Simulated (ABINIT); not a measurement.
Two runs on CaF2 (Fluorite).

```xyz
3
Lattice="0.0000 2.7310 2.7310 2.7310 0.0000 2.7310 2.7310 2.7310 0.0000" Properties=species:S:1:pos:R:3 pbc="T T T"
Ca    0.0000    0.0000    0.0000
F     1.3655    1.3655    1.3655
F     4.0965    4.0965    4.0965
```

The cell and positions come from the Crystallography Open Database and are kept as given unless a step says otherwise.

The first (ABINIT, G0W0 on LDA, norm-conserving files, 4×4×4 mesh, 28 bands, screening to 87.1 eV, Godby-Needs plasmon pole) moved the gap on the mesh from 6.95 eV to 11.03 eV.

**Question.** What gap does the second give (ABINIT, QSGW on LDA, norm-conserving files, 4×4×4 mesh, 28 bands, screening to 87.1 eV, Godby-Needs plasmon pole, carried to self-consistency)?

12.55 eV, that is +1.53 eV from the first. Updating levels and orbitals weakens the screening, and without vertex terms the gap overshoots.

The 4×4×4 mesh is coarse for this cell, which bears on the long-range parts of exchange and screening.

In the updated screening the q = 0 part is built from Kohn-Sham bands under a rigid shift, the other q from the quasiparticle levels.

Wall times in the study that this comes from, which may hold more runs than are used here (ABINIT, LDA, CaF2, 3 atoms, cutoff 36 Ha), all on 4 MPI ranks of Arm Neoverse V2, shared host:

| run | k-mesh | bands | screening cutoff | frequencies | runs | wall time |
| --- | --- | --- | --- | --- | --- | --- |
| SCF | 6×6×6 | – | – | – | 1 | 7.3 s |
| states at fixed density | 4×4×4 | 32 | – | – | 1 | 4.1 s |
| screening | 4×4×4 | 28 | 3.2 Ha | plasmon pole | 1 | 3.4 s |
| G0W0 self-energy | 4×4×4 | 28 | 3.2 Ha | plasmon pole | 1 | 2.4 s |
| QSGW self-energy, one cycle | 4×4×4 | 28 | 3.2 Ha | plasmon pole | 4 | 24 s each |
| screening, one cycle | 4×4×4 | 28 | 3.2 Ha | plasmon pole | 6 | 2.3 to 3 s each |

Each time is that of one step. Some steps read the files of earlier runs, which need not all be listed here.

[Paths, hosts, dates, memory and timing lines, banners, echoed tables and standing remarks are left out of the program output.]

[Logs are printed without paths, hosts, clocks, repeated set-up lines and the standing remarks that a program may print on its own settings, such as how far it seeks lower states.]

[Runs of the session that timed out or met a known fault of the program may be left out.]

[Hosts, paths, dates, database ids (printed as entryN), source tags and the programs' standing remarks are cut or masked in the printed files.]

[G0W0 gaps are taken among the corrected bands and points alone; a level outside them can change the order at an edge.]

[Where the unnamed code stands beside ABINIT at settings called matched, ABINIT's density can come from a denser mesh and the files from another edition; pairs whose starting gaps differed by over 0.03 eV were left out, so agreement reads better than it is.]
